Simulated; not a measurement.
# N_i (7-fold void) (+1) in a 120-atom cell of Be3N2 (P6_3/mmc)

Wanted: the geometry of N_i (7-fold void) at charge +1 in Be3N2 (P6_3/mmc), and the states that it brings. We take a cell of 120 host atoms with 1 N put in.

Calculated with an electronic-structure code; plane-wave PAW DFT, PBEsol and r2SCAN; relaxation and single points of a defect supercell at fixed charge in a uniform background.

Most raw output is cut from this account.

### 1. The starting structure

The cell holds 121 atoms: 72 Be and 49 N. Cell: a = 9.829 Å, b = 9.829 Å, c = 9.710 Å, α = 90.0°, β = 90.0°, γ = 120.0°. It derives from Be3N2 (space group P6_3/mmc). Nearest the centre at fractional (0.500, 0.667, 0.090): N121 at 0.00 Å, Be97 at 1.64 Å, Be91 at 1.64 Å, Be92 at 1.64 Å, Be33 at 1.64 Å, N51 at 1.86 Å, N110 at 1.86 Å, N109 at 1.86 Å. The cell carries charge +1.

Known beforehand: the electronic dielectric constant, (4.54, 4.54, 5.47), and the static one, (11.71, 11.71, 32.82), from a response run on this crystal (DFPT, PBEsol) at that run's own cell.

The cell's shortest repeat is 9.7 Å.

### 2. Relaxing the atoms, PBEsol

Each atom starts 0.05 Å or so off its site in a random direction: a symmetric start keeps its symmetry, and would miss off-centre moves and Jahn–Teller distortions. Forces are taken at one point at (¼, ¼, ¼). The cell holds 1 electron fewer than the neutral one, with a uniform background that keeps it neutral on the whole.

Input file qp1.relax/input.yaml:

```yaml
crystal:
  lattice:
    - [8.51188336, 4.91433815, 0.0]
    - [-8.51188336, 4.91433815, 0.0]
    - [0.0, 0.0, 9.71005664]
  atoms:
    - { symbol: Be, position: [0.0, 0.33333333, 0.07824696] }
    - { symbol: Be, position: [0.16666667, 0.16666667, 0.07824696] }
    - { symbol: Be, position: [0.33333333, 0.0, 0.07824696] }
    - { symbol: Be, position: [0.0, 0.16666667, 0.57824696] }
    - { symbol: Be, position: [0.16666667, 0.0, 0.57824696] }
    - { symbol: Be, position: [0.33333333, 0.33333333, 0.57824696] }
    - { symbol: Be, position: [0.0, 0.16666667, 0.92175304] }
    - { symbol: Be, position: [0.16666667, 0.0, 0.92175304] }
    - { symbol: Be, position: [0.33333333, 0.33333333, 0.92175304] }
    - { symbol: Be, position: [0.0, 0.33333333, 0.42175304] }
    - { symbol: Be, position: [0.16666667, 0.16666667, 0.42175304] }
    - { symbol: Be, position: [0.33333333, 0.0, 0.42175304] }
    - { symbol: Be, position: [0.0, 0.0, 0.25] }
    - { symbol: Be, position: [0.16666667, 0.33333333, 0.25] }
    - { symbol: Be, position: [0.33333333, 0.16666667, 0.25] }
    - { symbol: Be, position: [0.0, 0.0, 0.75] }
    - { symbol: Be, position: [0.16666667, 0.33333333, 0.75] }
    - { symbol: Be, position: [0.33333333, 0.16666667, 0.75] }
    - { symbol: "N", position: [0.0, 0.0, 0.0] }
    - { symbol: "N", position: [0.16666667, 0.33333333, 0.0] }
    - { symbol: "N", position: [0.33333333, 0.16666667, 0.0] }
    - { symbol: "N", position: [0.0, 0.0, 0.5] }
    - { symbol: "N", position: [0.16666667, 0.33333333, 0.5] }
    - { symbol: "N", position: [0.33333333, 0.16666667, 0.5] }
    - { symbol: "N", position: [0.0, 0.33333333, 0.25] }
    - { symbol: "N", position: [0.16666667, 0.16666667, 0.25] }
    - { symbol: "N", position: [0.33333333, 0.0, 0.25] }
    - { symbol: "N", position: [0.0, 0.16666667, 0.75] }
    - { symbol: "N", position: [0.16666667, 0.0, 0.75] }
    - { symbol: "N", position: [0.33333333, 0.33333333, 0.75] }
    - { symbol: Be, position: [0.0, 0.83333333, 0.07824696] }
    - { symbol: Be, position: [0.16666667, 0.66666667, 0.07824696] }
    - { symbol: Be, position: [0.33333333, 0.5, 0.07824696] }
    - { symbol: Be, position: [0.0, 0.66666667, 0.57824696] }
    - { symbol: Be, position: [0.16666667, 0.5, 0.57824696] }
    - { symbol: Be, position: [0.33333333, 0.83333333, 0.57824696] }
    - { symbol: Be, position: [0.0, 0.66666667, 0.92175304] }
    - { symbol: Be, position: [0.16666667, 0.5, 0.92175304] }
    - { symbol: Be, position: [0.33333333, 0.83333333, 0.92175304] }
    - { symbol: Be, position: [0.0, 0.83333333, 0.42175304] }
    - { symbol: Be, position: [0.16666667, 0.66666667, 0.42175304] }
    - { symbol: Be, position: [0.33333333, 0.5, 0.42175304] }
    - { symbol: Be, position: [0.0, 0.5, 0.25] }
    - { symbol: Be, position: [0.16666667, 0.83333333, 0.25] }
    - { symbol: Be, position: [0.33333333, 0.66666667, 0.25] }
    - { symbol: Be, position: [0.0, 0.5, 0.75] }
    - { symbol: Be, position: [0.16666667, 0.83333333, 0.75] }
    - { symbol: Be, position: [0.33333333, 0.66666667, 0.75] }
    - { symbol: "N", position: [0.0, 0.5, 0.0] }
    - { symbol: "N", position: [0.16666667, 0.83333333, 0.0] }
    - { symbol: "N", position: [0.33333333, 0.66666667, 0.0] }
    - { symbol: "N", position: [0.0, 0.5, 0.5] }
    - { symbol: "N", position: [0.16666667, 0.83333333, 0.5] }
    - { symbol: "N", position: [0.33333333, 0.66666667, 0.5] }
    - { symbol: "N", position: [0.0, 0.83333333, 0.25] }
    - { symbol: "N", position: [0.16666667, 0.66666667, 0.25] }
    - { symbol: "N", position: [0.33333333, 0.5, 0.25] }
    - { symbol: "N", position: [0.0, 0.66666667, 0.75] }
    - { symbol: "N", position: [0.16666667, 0.5, 0.75] }
    - { symbol: "N", position: [0.33333333, 0.83333333, 0.75] }
    - { symbol: Be, position: [0.5, 0.33333333, 0.07824696] }
    - { symbol: Be, position: [0.66666667, 0.16666667, 0.07824696] }
    - { symbol: Be, position: [0.83333333, 0.0, 0.07824696] }
    - { symbol: Be, position: [0.5, 0.16666667, 0.57824696] }
    - { symbol: Be, position: [0.66666667, 0.0, 0.57824696] }
    - { symbol: Be, position: [0.83333333, 0.33333333, 0.57824696] }
    - { symbol: Be, position: [0.5, 0.16666667, 0.92175304] }
    - { symbol: Be, position: [0.66666667, 0.0, 0.92175304] }
    - { symbol: Be, position: [0.83333333, 0.33333333, 0.92175304] }
    - { symbol: Be, position: [0.5, 0.33333333, 0.42175304] }
    - { symbol: Be, position: [0.66666667, 0.16666667, 0.42175304] }
    - { symbol: Be, position: [0.83333333, 0.0, 0.42175304] }
    - { symbol: Be, position: [0.5, 0.0, 0.25] }
    - { symbol: Be, position: [0.66666667, 0.33333333, 0.25] }
    - { symbol: Be, position: [0.83333333, 0.16666667, 0.25] }
    - { symbol: Be, position: [0.5, 0.0, 0.75] }
    - { symbol: Be, position: [0.66666667, 0.33333333, 0.75] }
    - { symbol: Be, position: [0.83333333, 0.16666667, 0.75] }
    - { symbol: "N", position: [0.5, 0.0, 0.0] }
    - { symbol: "N", position: [0.66666667, 0.33333333, 0.0] }
    - { symbol: "N", position: [0.83333333, 0.16666667, 0.0] }
    - { symbol: "N", position: [0.5, 0.0, 0.5] }
    - { symbol: "N", position: [0.66666667, 0.33333333, 0.5] }
    - { symbol: "N", position: [0.83333333, 0.16666667, 0.5] }
    - { symbol: "N", position: [0.5, 0.33333333, 0.25] }
    - { symbol: "N", position: [0.66666667, 0.16666667, 0.25] }
    - { symbol: "N", position: [0.83333333, 0.0, 0.25] }
    - { symbol: "N", position: [0.5, 0.16666667, 0.75] }
    - { symbol: "N", position: [0.66666667, 0.0, 0.75] }
    - { symbol: "N", position: [0.83333333, 0.33333333, 0.75] }
    - { symbol: Be, position: [0.5, 0.83333333, 0.07824696] }
    - { symbol: Be, position: [0.66666667, 0.66666667, 0.07824696] }
    - { symbol: Be, position: [0.83333333, 0.5, 0.07824696] }
    - { symbol: Be, position: [0.5, 0.66666667, 0.57824696] }
    - { symbol: Be, position: [0.66666667, 0.5, 0.57824696] }
    - { symbol: Be, position: [0.83333333, 0.83333333, 0.57824696] }
    - { symbol: Be, position: [0.5, 0.66666667, 0.92175304] }
    - { symbol: Be, position: [0.66666667, 0.5, 0.92175304] }
    - { symbol: Be, position: [0.83333333, 0.83333333, 0.92175304] }
    - { symbol: Be, position: [0.5, 0.83333333, 0.42175304] }
    - { symbol: Be, position: [0.66666667, 0.66666667, 0.42175304] }
    - { symbol: Be, position: [0.83333333, 0.5, 0.42175304] }
    - { symbol: Be, position: [0.5, 0.5, 0.25] }
    - { symbol: Be, position: [0.66666667, 0.83333333, 0.25] }
    - { symbol: Be, position: [0.83333333, 0.66666667, 0.25] }
    - { symbol: Be, position: [0.5, 0.5, 0.75] }
    - { symbol: Be, position: [0.66666667, 0.83333333, 0.75] }
    - { symbol: Be, position: [0.83333333, 0.66666667, 0.75] }
    - { symbol: "N", position: [0.5, 0.5, 0.0] }
    - { symbol: "N", position: [0.66666667, 0.83333333, 0.0] }
    - { symbol: "N", position: [0.83333333, 0.66666667, 0.0] }
    - { symbol: "N", position: [0.5, 0.5, 0.5] }
    - { symbol: "N", position: [0.66666667, 0.83333333, 0.5] }
    - { symbol: "N", position: [0.83333333, 0.66666667, 0.5] }
    - { symbol: "N", position: [0.5, 0.83333333, 0.25] }
    - { symbol: "N", position: [0.66666667, 0.66666667, 0.25] }
    - { symbol: "N", position: [0.83333333, 0.5, 0.25] }
    - { symbol: "N", position: [0.5, 0.66666667, 0.75] }
    - { symbol: "N", position: [0.66666667, 0.5, 0.75] }
    - { symbol: "N", position: [0.83333333, 0.83333333, 0.75] }
    - { symbol: "N", position: [0.5, 0.666667, 0.09025] }
  host:
    repeats: [2, 2, 1]
    atoms:
      - { symbol: Be, position: [0.0, 0.66666667, 0.07824696] }
      - { symbol: Be, position: [0.33333333, 0.33333333, 0.07824696] }
      # ... 28 more atoms of the perfect host
total_charge: 1
basis:
  ecutwfc: 420
  xc_grid: 2
hamiltonian:
  xc: pbesol
kpoints:
  mp_grid: { grid: [1, 1, 1], shift: [0.25, 0.25, 0.25] }
scf:
  occupations: { method: fixed }
  max_iter: 60
output:
  forces: true
  charged_corrections:
    epsilon: [4.54, 4.54, 5.47]
    static_epsilon: [11.71, 11.71, 32.82]
    defect_position: [0.5, 0.666667, 0.09025]
relax:
  f_tol: 0.02
  max_steps: 80
  random_displacement: { amplitude: 0.05, seed: 109 }
checkpoint:
  write: "../qp1.relax.run"
  compress: false
  write_wavefunctions: true
  write_every: 100000
```

On the command line:

```bash
$ dft run input.yaml --threads 4 --pin off --max-ram 7536MiB --backend cpu --events-out ev --progress --plain --runs-dir out
```

It took 3.3 min on 4 threads of Arm Neoverse V2, shared host; peak memory 1.7 GiB; 13 min of CPU time.

Relaxation path:

```
step  energy less that of the first step (eV)  largest force component (eV/Å)
   1                                   0.0000                          4.8954
   2                                  -3.2562                          3.4074
   3                                  -5.4455                          2.8816
   4                                  -6.8357                          1.6850
   5                                  -7.8807                          0.7312
   6                                  -8.2023                          0.8203
   7                                  -8.3263                          0.8765
   8                                  -8.4510                          1.0303
   9                                  -8.7675                          1.3546
  10                                  -9.1304                          0.8499
  11                                  -9.5830                          0.7989
  12                                 -10.1483                          0.6786
  13                                 -10.0631                          4.6847
  14                                 -10.3673                          0.2477
  15                                 -10.4282                          0.1595
  16                                 -10.4325                          0.0795
  17                                 -10.4354                          0.0453
  18                                 -10.4358                          0.0295
  19                                 -10.4359                          0.0130
```

Relaxation step 13 was tried and not accepted.

The atoms that moved most (Å, from the sites as typed, ahead of the random displacement, the mean shift of all atoms taken out):

```
atom      dx      dy      dz  length
N121  -0.001   1.147  -0.445   1.230
N110   0.000   0.464  -0.417   0.624
Be97  -0.001  -0.329  -0.044   0.332
Be63   0.000   0.302   0.059   0.307
Be92   0.100  -0.163   0.102   0.216
Be91  -0.101  -0.161   0.102   0.216
Be68  -0.100   0.136  -0.087   0.190
Be99   0.101   0.134  -0.087   0.189
```

The largest force component ends at 0.0130 eV/Å, within the tolerance of 0.02 eV/Å. The energy fell by 10.44 eV, counted from the randomly displaced start.

Neighbours of N121 at the end:

```
 atom  distance (Å)
 N110         1.277
 Be91         1.653
 Be92         1.653
 Be97         1.925
Be104         2.128
 Be68         2.455
 Be99         2.456
 Be63         2.461
```

Among the atoms that came to bonding distance: N110–N121 1.28 Å (from 1.86).

### 3. Single point on the relaxed structure

Defect states can disperse in a cell of this size, so the energy is taken again at a 2×2×2 shifted mesh, on the relaxed structure. This run also reports how far each state near the gap is spread.

The sampling is now a 2×2×2 shifted mesh.

Input file qp1.point/input.yaml:

```yaml
crystal:
  checkpoint: "../qp1.relax.run"
  host: checkpoint
total_charge: 1
basis:
  ecutwfc: 420
  xc_grid: 2
hamiltonian:
  xc: pbesol
kpoints:
  mp_grid: { grid: [2, 2, 2], shift: [0.5, 0.5, 0.5] }
scf:
  occupations: { method: fermi_dirac, width: 0.01 }
  max_iter: 60
output:
  forces: true
  eigenvalues: true
  charged_corrections:
    epsilon: [4.54, 4.54, 5.47]
    static_epsilon: [11.71, 11.71, 32.82]
    defect_position: [0.5, 0.666667, 0.09025]
  eigenstates: { localisation: true }
  populations: true
checkpoint:
  read: "../qp1.relax.run"
  write: "../qp1.point.run"
  compress: false
  write_wavefunctions: false
  write_every: 100000
```

The job ended after 93 s (4 threads; peak memory 4.7 GiB; 5.9 min of CPU time).

Under PBEsol at a 2×2×2 shifted mesh the largest force component on this structure is 0.08 eV/Å.

States next to the filling edge at the first k-point, on the run's own zero (eigenstates.tsv). The participation number counts the atoms that a state is spread over, of 121; bands count from 0.

```
spin  band  energy (eV)  occupation  participation  largest share on  share
both   188        7.330        2.00           56.3               N85   0.03
both   189        7.436        2.00           58.1               N26   0.03
both   190        7.460        2.00           58.3               N55   0.03
both   191        7.511        2.00           59.3               N28   0.03
both   192        7.753        2.00           65.2               N27   0.02
both   193        8.157        2.00            9.1              N110   0.22
both   194        8.886        0.00            6.0              N110   0.28
both   195       12.262        0.00          101.4              Be97   0.03
both   196       12.392        0.00           83.5              Be75   0.02
both   197       12.467        0.00           79.0              Be14   0.03
both   198       12.878        0.00           63.0              Be97   0.05
```

Under PBEsol at the first k-point of a 2×2×2 shifted mesh, the highest filled state is spread over 9 of 121 atoms, and the lowest empty one, 0.73 eV above it, is spread over 6 of 121 atoms.

Valence electrons by atom (Löwdin), nearest atoms first, with the excess over far atoms of the same element, which can also hold differences between inequivalent host sites (the log counts sites from 0):

```
 atom  distance from the centre (Å)  electrons  excess
 N121                          1.23      5.814  -1.014
 Be92                          1.65      0.504  -0.014
 Be91                          1.65      0.504  -0.014
 Be97                          1.71      0.505  -0.014
 Be33                          1.72      0.517  -0.002
  N51                          1.91      6.778  -0.050
 N109                          1.91      6.778  -0.050
Be104                          2.28      0.507  -0.012
```

### 4. Single point, r2SCAN

r2SCAN on the same structure is run to see how far the result rests on the functional, though not on the errors that semilocal functionals share; the sampling changes too, to one point at (¼, ¼, ¼), so differences hold both changes.

The sampling is now one point at (¼, ¼, ¼).

Input file qp1.r2scan/input.yaml:

```yaml
crystal:
  checkpoint: "../qp1.relax.run"
  host: checkpoint
total_charge: 1
basis:
  ecutwfc: 500
  xc_grid: 2
hamiltonian:
  xc: r2scan
kpoints:
  mp_grid: { grid: [1, 1, 1], shift: [0.25, 0.25, 0.25] }
scf:
  occupations: { method: fermi_dirac, width: 0.01 }
  max_iter: 60
output:
  forces: true
  eigenvalues: true
  charged_corrections:
    epsilon: [4.54, 4.54, 5.47]
    static_epsilon: [11.71, 11.71, 32.82]
    defect_position: [0.5, 0.666667, 0.09025]
checkpoint:
  write: "../qp1.r2scan.run"
  compress: false
  write_wavefunctions: false
  write_every: 100000
```

Wall time 28 s (4 threads); peak memory 2.1 GiB; 1.8 min of CPU time.

Under r2SCAN at one point at (¼, ¼, ¼) the largest force component on this structure is 0.33 eV/Å, so it isn't at rest in these settings. Filled and empty levels lie 1.00 eV apart, against 0.73 eV under PBEsol at the same k-points.

(Part 1 of 2 ends here.)

[Logs are printed without paths, hosts, clocks, repeated set-up lines and the standing remarks that a program may print on its own settings, such as how far it seeks lower states.]

[Hosts, paths, dates, database ids (printed as entryN), source tags and the programs' standing remarks are cut or masked in the printed files.]

[A defect's name tells the site on which it was built; relaxed atoms can leave that site.]

[For some hosts the program warned that the k-mesh of the response run may be too coarse for force constants and the static dielectric constant; such warnings are not shown here.]
